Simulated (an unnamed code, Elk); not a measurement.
# How CaP2 (model structure) absorbs and reflects light, part 2 of 2

Aim: the dielectric function of CaP2 (model structure), and the optical constants that follow from it. The cell was made here by substitution or stacking, whether or not such a phase is known. It was built so: All N replaced by P and Sr replaced by Ca in the I4/mmm structure of SrN2. The cell is first relaxed with the unnamed code.

Elk 11.2.3 (patched build); DFT, PBE, all-electron APW+lo, Dirac cores, scalar-relativistic bands, independent-particle optical response without local fields.

So far: The starting structure; Relaxation.

## (3) Ground state

First the ground state: is it a metal or has it a gap?

This step: DFT, PBE, all-electron APW+lo, Dirac cores, scalar-relativistic bands, ground state (Elk 11.2.3 (patched build)).

Contents of elk.in:

```
tasks
  0
  120

xctype
  20

nempty
  14

lorbcnd
  .true.

rgkmax
  7.0

swidth
  0.0018375

maxscl
  100

epsengy
  1e-05

sppath
  './'

avec
  -3.8443872137 3.8443872137 7.5184386928
  3.8443872137 -3.8443872137 7.5184386928
  3.8443872137 3.8443872137 -7.5184386928

atoms
  2
  'Ca.in'
  1
  0.0000000000 0.0000000000 0.0000000000   0.000 0.000 0.000
  'P.in'
  2
  0.6307322443 0.6307322443 1.0000000000   0.000 0.000 0.000
  0.3692677557 0.3692677557 1.0000000000   0.000 0.000 0.000

ngridk
  7 7 7

vkloff
  0.0500 0.1500 0.2500
```

Started as:

```bash
$ OMP_NUM_THREADS=2 elk
```

Numbers of over 12 decimals in the logs are rounded to 6 here.

Log:

```text
┌─────────────────────────┐
│ Elk code version 11.2.3 │
└─────────────────────────┘

All units are atomic (Hartree, Bohr, etc.)

┌─────────────────────────────────────────────────┐
│ Ground-state run starting from atomic densities │
└─────────────────────────────────────────────────┘

Lattice vectors :
  -3.844387214       3.844387214       7.518438693
   3.844387214      -3.844387214       7.518438693
   3.844387214       3.844387214      -7.518438693

Reciprocal lattice vectors :
  0.1901818248E-16  0.8171894450      0.4178517352
  0.8171894450      0.1901818248E-16  0.4178517352
  0.8171894450      0.8171894450      0.2293024015E-17

Unit cell volume      :    444.4694363
Brillouin zone volume :   0.5580815984

Muffin-tin inner radius fraction :   0.1000000000E-01

Nuclei treated as point charges

Species : 1 (Ca)
 parameters loaded from : Ca.in
 name : calcium
 nuclear charge    :   -20.00000000
 electronic charge :    20.00000000
 atomic mass :    73057.72475
 muffin-tin radius :    2.400000000
 number of radial points in muffin-tin :    993
 inner part over the whole radius :   0.9970789793E-02
 number on inner part of muffin-tin    :    698
 approximate nuclear radius :   0.6614485811E-04
 number of mesh points to nuclear radius :    321
 atomic positions (lattice), magnetic fields (Cartesian) :
  1 :   0.00000000  0.00000000  0.00000000    0.00000000  0.00000000  0.00000000

Species : 2 (P)
 parameters loaded from : P.in
 name : phosphorus
 nuclear charge    :   -15.00000000
 electronic charge :    15.00000000
 atomic mass :    56461.71230
 muffin-tin radius :    1.940804728
 number of radial points in muffin-tin :    793
 inner part over the whole radius :   0.9983315922E-02
 number on inner part of muffin-tin    :    552
 approximate nuclear radius :   0.6081821256E-04
 number of mesh points to nuclear radius :    250
 atomic positions (lattice), magnetic fields (Cartesian) :
  1 :  -0.36926776 -0.36926776  0.00000000    0.00000000  0.00000000  0.00000000
  2 :   0.36926776  0.36926776  0.00000000    0.00000000  0.00000000  0.00000000

Total number of atoms per unit cell :    3
Total muffin-tin volume :    119.1499178
 ratio of muffin-tin to unit cell volume :   0.2680722409

Spin treatment :
 spin-unpolarised

Number of Bravais lattice symmetries :   16
Number of crystal symmetries         :   16
Crystal has inversion symmetry
Real symmetric eigensolver will be used

k-point grid :      7     7     7
k-point offset :   0.5000000000E-01  0.1500000000      0.2500000000
k-point set is reduced with full crystal symmetry group
Total number of k-points :      343

Muffin-tin radius times maximum |G+k| :    7.000000000
 using average radius
Maximum |G+k| for APW functions       :    3.343092268
Maximum (1/2)|G+k|²                   :    5.588132955
Maximum |G| for potential and density :    12.00000000
Constant for pseudocharge density :    7
 order of it for each species :   14  14
 order of it for pair densities of each species (exact exchange by exxq0 0: 14) :   13   8
Radial integration step length :    1

G-vector grid sizes :     36    36    36
Number of G-vectors :    12969

Maximum angular momentum used for
 APW functions            :    8
 outer part of muffin-tin :    6
 inner part of muffin-tin :    2

Total nuclear charge    :   -50.00000000
Total core charge       :    30.00000000
Total valence charge    :    20.00000000
Total excess charge     :    0.000000000
Total electronic charge :    50.00000000

Effective Wigner radius, rₛ :    1.285072893

Number of empty states         :     42
Total number of valence states :     53
Total number of core states    :     30

Conduction state local-orbitals added automatically
Third-order local-orbitals added for an l without core states : F
Total number of local-orbitals :    165

Exchange-correlation functional :     20     0     0
 Perdew-Burke-Ernzerhof, Phys. Rev. Lett. 77, 3865 (1996)
 gradient requirement :    1
 generalised gradient approximation (GGA)

Smearing type :    3
 Fermi-Dirac
Smearing width :   0.1837500000E-02
Effective electronic temperature (K) :    580.2366081

Mixing type :    3
 Broyden mixing, J. Phys. A: Math. Gen. 17, L317 (1984)

Kohn-Sham potential initialised from atomic data

┌──────────────────────────────┐
│ Self-consistent loop started │
└──────────────────────────────┘

┌─────────────────┐
│ Loop number : 1 │
└─────────────────┘

Energies :
 Fermi                       :     0.141906
 sum of occupied eigenvalues :     -778.49561757075
 electron kinetic            :      1372.4117079444
 core electron kinetic       :      1310.4172433629
 Coulomb                     :     -2655.0297483882
 Coulomb potential           :     -2039.8875992868
 nuclear-nuclear             :     -222.86159122238
 electron-nuclear            :     -2828.8427925353
 Hartree                     :      396.67463536945
 Madelung                    :     -1635.0859487448
 xc potential                :     -111.01972622838
 exchange                    :     -80.634430530093
 correlation                 :     -2.003476
 electron entropic           :    -0.57512318029944E-03
 total energy                :     -1365.2565216927

Density of states at Fermi energy :    52.40723363
 (states/Hartree/unit cell)

Estimated indirect band gap :   0.1627454130E-03
 from k-point 218 to k-point 290
Estimated direct band gap   :   0.2636502458E-02
 at k-point 201

Charges :
 core                        :    30.00000000
 valence                     :    20.00000000
 interstitial                :    6.638605745
 muffin-tins (core leakage)
  species : 1 (Ca)
   atom 1                    :    18.17440375     ( -0.1989235763E-06)
  species : 2 (P)
   atom 1                    :    12.59349525     (  0.1431345039E-02)
   atom 2                    :    12.59349525     (  0.1431345039E-02)
 total in muffin-tins        :    43.36139426
 total calculated charge     :    49.99713962
 total charge                :    50.00000000
 error                       :   0.2860381061E-02

┌─────────────────┐
│ Loop number : 2 │
└─────────────────┘

Energies :
 Fermi                       :     0.142608
 sum of occupied eigenvalues :     -778.45370551838
 electron kinetic            :      1370.8935188336
 core electron kinetic       :      1309.3152471052
 Coulomb                     :     -2655.0197514804
 Coulomb potential           :     -2039.8888769374
 nuclear-nuclear             :     -222.86159122238
 electron-nuclear            :     -2828.8212504941
 Hartree                     :      396.66309023604
 Madelung                    :     -1635.0753130117
 xc potential                :     -109.45834741449
 exchange                    :     -80.633499617922
 correlation                 :     -2.003488
 electron entropic           :    -0.57502145703529E-03
 total energy                :     -1366.7637954438

Density of states at Fermi energy :    52.39863353
 (states/Hartree/unit cell)

Estimated indirect band gap :   0.1351719350E-03
 from k-point 218 to k-point 290
Estimated direct band gap   :   0.2611591874E-02
 at k-point 201

Charges :
 core                        :    30.00000000
 valence                     :    20.00000000
 interstitial                :    6.639694936
 muffin-tins (core leakage)
  species : 1 (Ca)
   atom 1                    :    18.17483392     ( -0.1989219349E-06)
  species : 2 (P)
   atom 1                    :    12.59273557     (  0.1431357698E-02)
   atom 2                    :    12.59273557     (  0.1431357698E-02)
 total in muffin-tins        :    43.36030506
 total calculated charge     :    49.99713964
 total charge                :    50.00000000
 error                       :   0.2860356735E-02

RMS change in Kohn-Sham potential (target) :   0.4909625648     (  0.1000000000E-05)
Absolute change in total energy (target)   :    1.507273751     (  0.1000000000E-04)

[... 12 loops left out ...]

┌──────────────────┐
│ Loop number : 15 │
└──────────────────┘

Energies :
 Fermi                       :     0.219579
 sum of occupied eigenvalues :     -774.31130040974
 electron kinetic            :      1372.2925161444
 core electron kinetic       :      1309.9797730828
 Coulomb                     :     -2654.3601856960
 Coulomb potential           :     -2039.8061524122
 nuclear-nuclear             :     -222.86159122238
 electron-nuclear            :     -2827.5503517081
 Hartree                     :      396.05175723452
 Madelung                    :     -1634.4571094899
 xc potential                :     -106.79766414189
 exchange                    :     -80.583178486054
 correlation                 :     -2.003904
 electron entropic           :    -0.57005446935125E-03
 total energy                :     -1364.6553218591

Density of states at Fermi energy :    51.94209021
 (states/Hartree/unit cell)

Estimated indirect band gap :   0.1624183413E-03
 from k-point 104 to k-point 185
Estimated direct band gap   :   0.1383633101E-02
 at k-point 201

Charges :
 core                        :    30.00000000
 valence                     :    20.00000000
 interstitial                :    6.683053320
 muffin-tins (core leakage)
  species : 1 (Ca)
   atom 1                    :    18.19183037     ( -0.1988044644E-06)
  species : 2 (P)
   atom 1                    :    12.56255816     (  0.1418564511E-02)
   atom 2                    :    12.56255816     (  0.1418564511E-02)
 total in muffin-tins        :    43.31694668
 total calculated charge     :    49.99716731
 total charge                :    50.00000000
 error                       :   0.2832692419E-02

RMS change in Kohn-Sham potential (target) :   0.1014299189E-07 (  0.1000000000E-05)
Absolute change in total energy (target)   :   0.3925233386E-05 (  0.1000000000E-04)

Convergence targets achieved

┌──────────────────┐
│ Loop number : 16 │
└──────────────────┘

Energies :
 Fermi                       :     0.219579
 sum of occupied eigenvalues :     -774.31130048492
 electron kinetic            :      1372.2925161142
 core electron kinetic       :      1309.9797732843
 Coulomb                     :     -2654.3601857232
 Coulomb potential           :     -2039.8061525238
 nuclear-nuclear             :     -222.86159122238
 electron-nuclear            :     -2827.5503516411
 Hartree                     :      396.05175714034
 Madelung                    :     -1634.4571094612
 xc potential                :     -106.79766407530
 exchange                    :     -80.583178479099
 correlation                 :     -2.003904
 electron entropic           :    -0.57005445761361E-03
 total energy                :     -1364.6553219105

Density of states at Fermi energy :    51.94208903
 (states/Hartree/unit cell)

Estimated indirect band gap :   0.1624176400E-03
 from k-point 104 to k-point 185
Estimated direct band gap   :   0.1383633385E-02
 at k-point 201

Charges :
 core                        :    30.00000000
 valence                     :    20.00000000
 interstitial                :    6.683053331
 muffin-tins (core leakage)
  species : 1 (Ca)
   atom 1                    :    18.19183037     ( -0.1988049565E-06)
  species : 2 (P)
   atom 1                    :    12.56255815     (  0.1418564521E-02)
   atom 2                    :    12.56255815     (  0.1418564521E-02)
 total in muffin-tins        :    43.31694667
 total calculated charge     :    49.99716731
 total charge                :    50.00000000
 error                       :   0.2832692437E-02

┌──────────────────────────────┐
│ Self-consistent loop stopped │
└──────────────────────────────┘

Warning : core states of species 2 leak from the muffin-tin :   0.1418564521E-02

Wrote STATE.OUT
```

Hardware: 2 threads of Arm Neoverse V2, shared host.

This step gave:

* total energy: -1365 Ha
* Fermi energy: 5.975 eV
* DOS at the Fermi level: 1.909 states/eV/cell

There are states at the Fermi level within the smearing, so the occupations stay smeared and the carriers get a Drude term.

## (4) Independent particles

With the density converged, the vertical transitions are summed over the zone.

This step: DFT, PBE, all-electron APW+lo, Dirac cores, scalar-relativistic bands, independent-particle optical response without local fields (Elk 11.2.3 (patched build)).

Changes to elk.in since step 3:

```diff
@@ -1,4 +1,10 @@
 tasks
-  0
-  120
+  121
+
+optcomp
+  1 1
+  3 3
+
+intraband
+  .true.
 
@@ -17,9 +23,7 @@
 swidth
-  0.0018375
+  0.0110248
 
-maxscl
-  100
-
-epsengy
-  1e-05
+wplot
+  400 100 0
+  0.0 0.73499
```

Started as:

```bash
$ OMP_NUM_THREADS=2 elk
```

Log:

```text
┌─────────────────────────────────┐
│ Elk code version 11.2.3 started │
└─────────────────────────────────┘

Info(readinput): the functional depends on the density's gradient
 muffin-tin radial points multiplied by    2.00000
 (not where nrmtscf is given)

┌────────────────────┐
│ Current task : 121 │
└────────────────────┘
Info(checkmt): changed muffin-tin radius of species 2 (P) from   2.2000 to   1.9408

Info(dielectric):
 dielectric tensor written to EPSILON_ij.OUT
 optical conductivity written to SIGMA_ij.OUT
 plasma frequency written to PLASMA_ij.OUT
 for components
  i = 1, j = 1
  i = 3, j = 3

┌──────────────────┐
│ Elk code stopped │
└──────────────────┘
```

Hardware: 2 threads.

This step gave:

- centre of weight of the strongest loss peak in the window: 16.03 eV
- Drude plasma energy, first axis: 3.937 eV

The Im ε has structure finer than the step of the table below, so its rows give means over 1 eV, whole bins alone (the curve runs from 0.300 to 20.0 eV). Peaks (eV: height): E ∥ x 3.7: 6.62, 6.5: 6.24; E ∥ z 3.4: 11.2, 5.6: 9.08.

Sum at mesh points, not converged in k. Table of Im ε by photon energy; means over each step:

```tsv
photon energy (eV)	E ∥ x	E ∥ z
1	13.8	23.4
2	3.96	6.92
3	5.03	9.88
4	6.37	7.91
5	5.20	7.15
6	5.61	7.40
7	5.75	3.92
8	4.51	2.76
9	3.17	1.89
10	1.85	1.39
11	1.51	0.811
12	1.22	0.541
13	0.988	0.336
14	0.627	0.236
15	0.386	0.177
16	0.259	0.139
17	0.216	0.113
18	0.160	0.0955
19	0.120	0.0792
```

Values under 1 per cm are given as 1; sum at mesh points, not converged in k. Table of absorption coefficient by photon energy:

```tsv
photon energy (eV)	E ∥ x (1/cm)	E ∥ z (1/cm)
0.500	3.2e5	6.0e5
1.000	3.1e5	6.0e5
1.500	3.2e5	4.9e5
2.000	2.0e5	3.7e5
2.500	2.1e5	4.6e5
3.000	2.9e5	5.8e5
3.500	4.7e5	8.4e5
4.000	5.8e5	8.6e5
4.500	6.5e5	8.0e5
5.000	6.7e5	8.4e5
5.500	6.9e5	1.2e6
6.000	8.4e5	1.5e6
6.500	1.1e6	1.4e6
7.000	1.2e6	1.4e6
7.500	1.3e6	1.4e6
8.000	1.4e6	1.4e6
8.500	1.4e6	1.4e6
9.000	1.5e6	1.4e6
9.500	1.4e6	1.4e6
10.000	1.3e6	1.4e6
10.500	1.3e6	1.4e6
11.000	1.2e6	1.3e6
11.500	1.3e6	1.2e6
12.000	1.2e6	1.1e6
12.500	1.2e6	1.1e6
13.000	1.2e6	9.3e5
13.500	1.2e6	8.3e5
14.000	1.1e6	7.0e5
14.500	9.9e5	5.5e5
15.000	8.6e5	4.2e5
15.500	6.8e5	3.1e5
16.000	5.2e5	2.4e5
16.500	4.3e5	1.9e5
17.000	3.6e5	1.6e5
17.500	3.0e5	1.5e5
18.000	2.4e5	1.3e5
18.500	2.0e5	1.1e5
19.000	1.7e5	1.0e5
19.500	1.4e5	93499
```

Sum at mesh points, not converged in k. Loss function −Im 1/ε at q → 0 against energy loss; read off at these points:

```tsv
energy loss (eV)	E ∥ x	E ∥ z
0.50	0.0151	0.00374
1.00	0.0678	0.0113
1.50	0.142	0.0496
2.00	0.221	0.148
2.50	0.115	0.111
3.00	0.0920	0.0941
3.50	0.105	0.0908
4.00	0.127	0.131
4.50	0.150	0.164
5.00	0.171	0.142
5.50	0.168	0.110
6.00	0.152	0.110
6.50	0.155	0.133
7.00	0.173	0.165
7.50	0.190	0.193
8.00	0.214	0.216
8.50	0.222	0.228
9.00	0.236	0.268
9.50	0.290	0.303
10.00	0.379	0.324
10.50	0.467	0.326
11.00	0.534	0.389
11.50	0.550	0.502
12.00	0.657	0.577
12.50	0.714	0.724
13.00	0.773	1.07
13.50	0.834	1.60
14.00	1.11	2.61
14.50	1.42	4.47
15.00	2.04	5.49
15.50	3.21	4.10
15.90	3.79	2.65
16.00	3.73	2.39
16.50	3.06	1.41
17.00	2.27	0.871
17.50	1.67	0.614
18.00	1.10	0.446
18.50	0.727	0.310
19.00	0.502	0.241
19.50	0.345	0.191
```

Sum at mesh points, not converged in k. Reflectivity at normal incidence against photon energy; read off at these points:

```tsv
photon energy (eV)	E ∥ x (%)	E ∥ z (%)
0.50	80.1	90.8
1.00	58.0	87.3
1.50	43.7	72.4
2.00	17.9	35.3
2.50	20.1	34.9
3.00	24.4	37.4
3.50	28.3	44.1
3.90	28.8	43.4
4.00	28.7	41.8
4.50	27.7	34.0
5.00	25.3	32.0
5.50	24.0	41.2
6.00	26.8	49.4
6.50	30.9	51.5
7.00	32.7	49.7
7.50	34.6	48.6
8.00	35.6	48.0
8.50	37.2	49.5
9.00	42.0	49.4
9.35	42.8	48.3
9.50	42.6	48.3
10.00	39.4	49.2
10.50	35.7	54.2
11.00	32.5	55.8
11.50	33.0	53.4
12.00	32.6	54.9
12.50	31.4	56.2
13.00	32.7	53.9
13.50	36.4	50.2
13.75	37.9	49.0
14.00	37.0	46.9
14.50	36.5	39.3
15.00	35.9	29.1
15.50	31.4	20.4
16.00	22.5	14.0
16.50	16.3	9.85
17.00	12.0	6.97
17.50	9.35	5.11
18.00	6.71	3.84
18.50	4.85	2.81
19.00	3.51	2.01
19.50	2.47	1.45
```

Optical constants at common wavelengths, from n + ik = √ε:

```tsv
wavelength (nm)	n x	k x	R (%) x	1/α x	n z	k z	R (%) z	1/α z
1550	1.94	3.914	67.6	32 nm	1.75	7.564	89.2	16 nm
800	1.47	1.982	41.4	32 nm	1.01	3.003	69.0	21 nm
633	1.66	1.045	18.7	48 nm	1.76	1.853	36.3	27 nm
532	2.11	0.835	18.6	51 nm	2.25	1.798	34.8	24 nm
450	2.38	0.875	21.9	41 nm	2.46	1.827	35.7	20 nm
365	2.52	1.257	27.9	23 nm	2.46	2.282	42.7	13 nm
248	1.92	1.323	25.3	15 nm	2.03	1.660	32.0	12 nm
```

A polished face would reflect 27 % of daylight and look grey (CIE x = 0.307, y = 0.318 under D65).

## (5) Outcome

```json
{"Drude plasma energy, first axis": "3.94 eV", "centre of weight of the strongest loss peak in the window, first axis": "16.0 eV"}
```

In words: At this level (PBE, independent particles) CaP2 is a metal with a Drude plasma energy of 3.9 eV along x and 6.7 eV along z. The mesh is too coarse to trust the carriers' weight, the reflectivity or the colour to better than tens of per cent. The cell shrank by 3.0 % in volume. Along x the bare Drude plasma energy is 3.9 eV; Re ε first rises through zero at 1.76 eV, far lower, because interband transitions screen the carriers. Im ε is 4.2 there, so the loss peak at that energy is weak. A polished face would reflect 27 % of daylight and look grey (CIE x = 0.307, y = 0.318 under D65). The carriers' damping of 0.3 eV is typed, not computed; at 0.8 eV the carriers give 52 % of Im ε along the first axis; the rest comes from the sum over bands, which at low energy also holds close bands and the noise of the mesh. The sum runs over mesh points 0.31 Å⁻¹ apart with no interpolation, so peaks are partly noise of the mesh, and the Drude plasma energy, a sum over the Fermi surface, isn't converged. Besides steps told in other documents, this task had 2 runs with a known fault of program or setting; those not told in a step above aren't shown.

[Machine, clock and banner lines and Python warnings are left out of the logs.]

[Logs are printed without paths, hosts, clocks, repeated set-up lines and the standing remarks that a program may print on its own settings, such as how far it seeks lower states.]

[Hosts, paths, dates, database ids (printed as entryN), source tags and the programs' standing remarks are cut or masked in the printed files.]
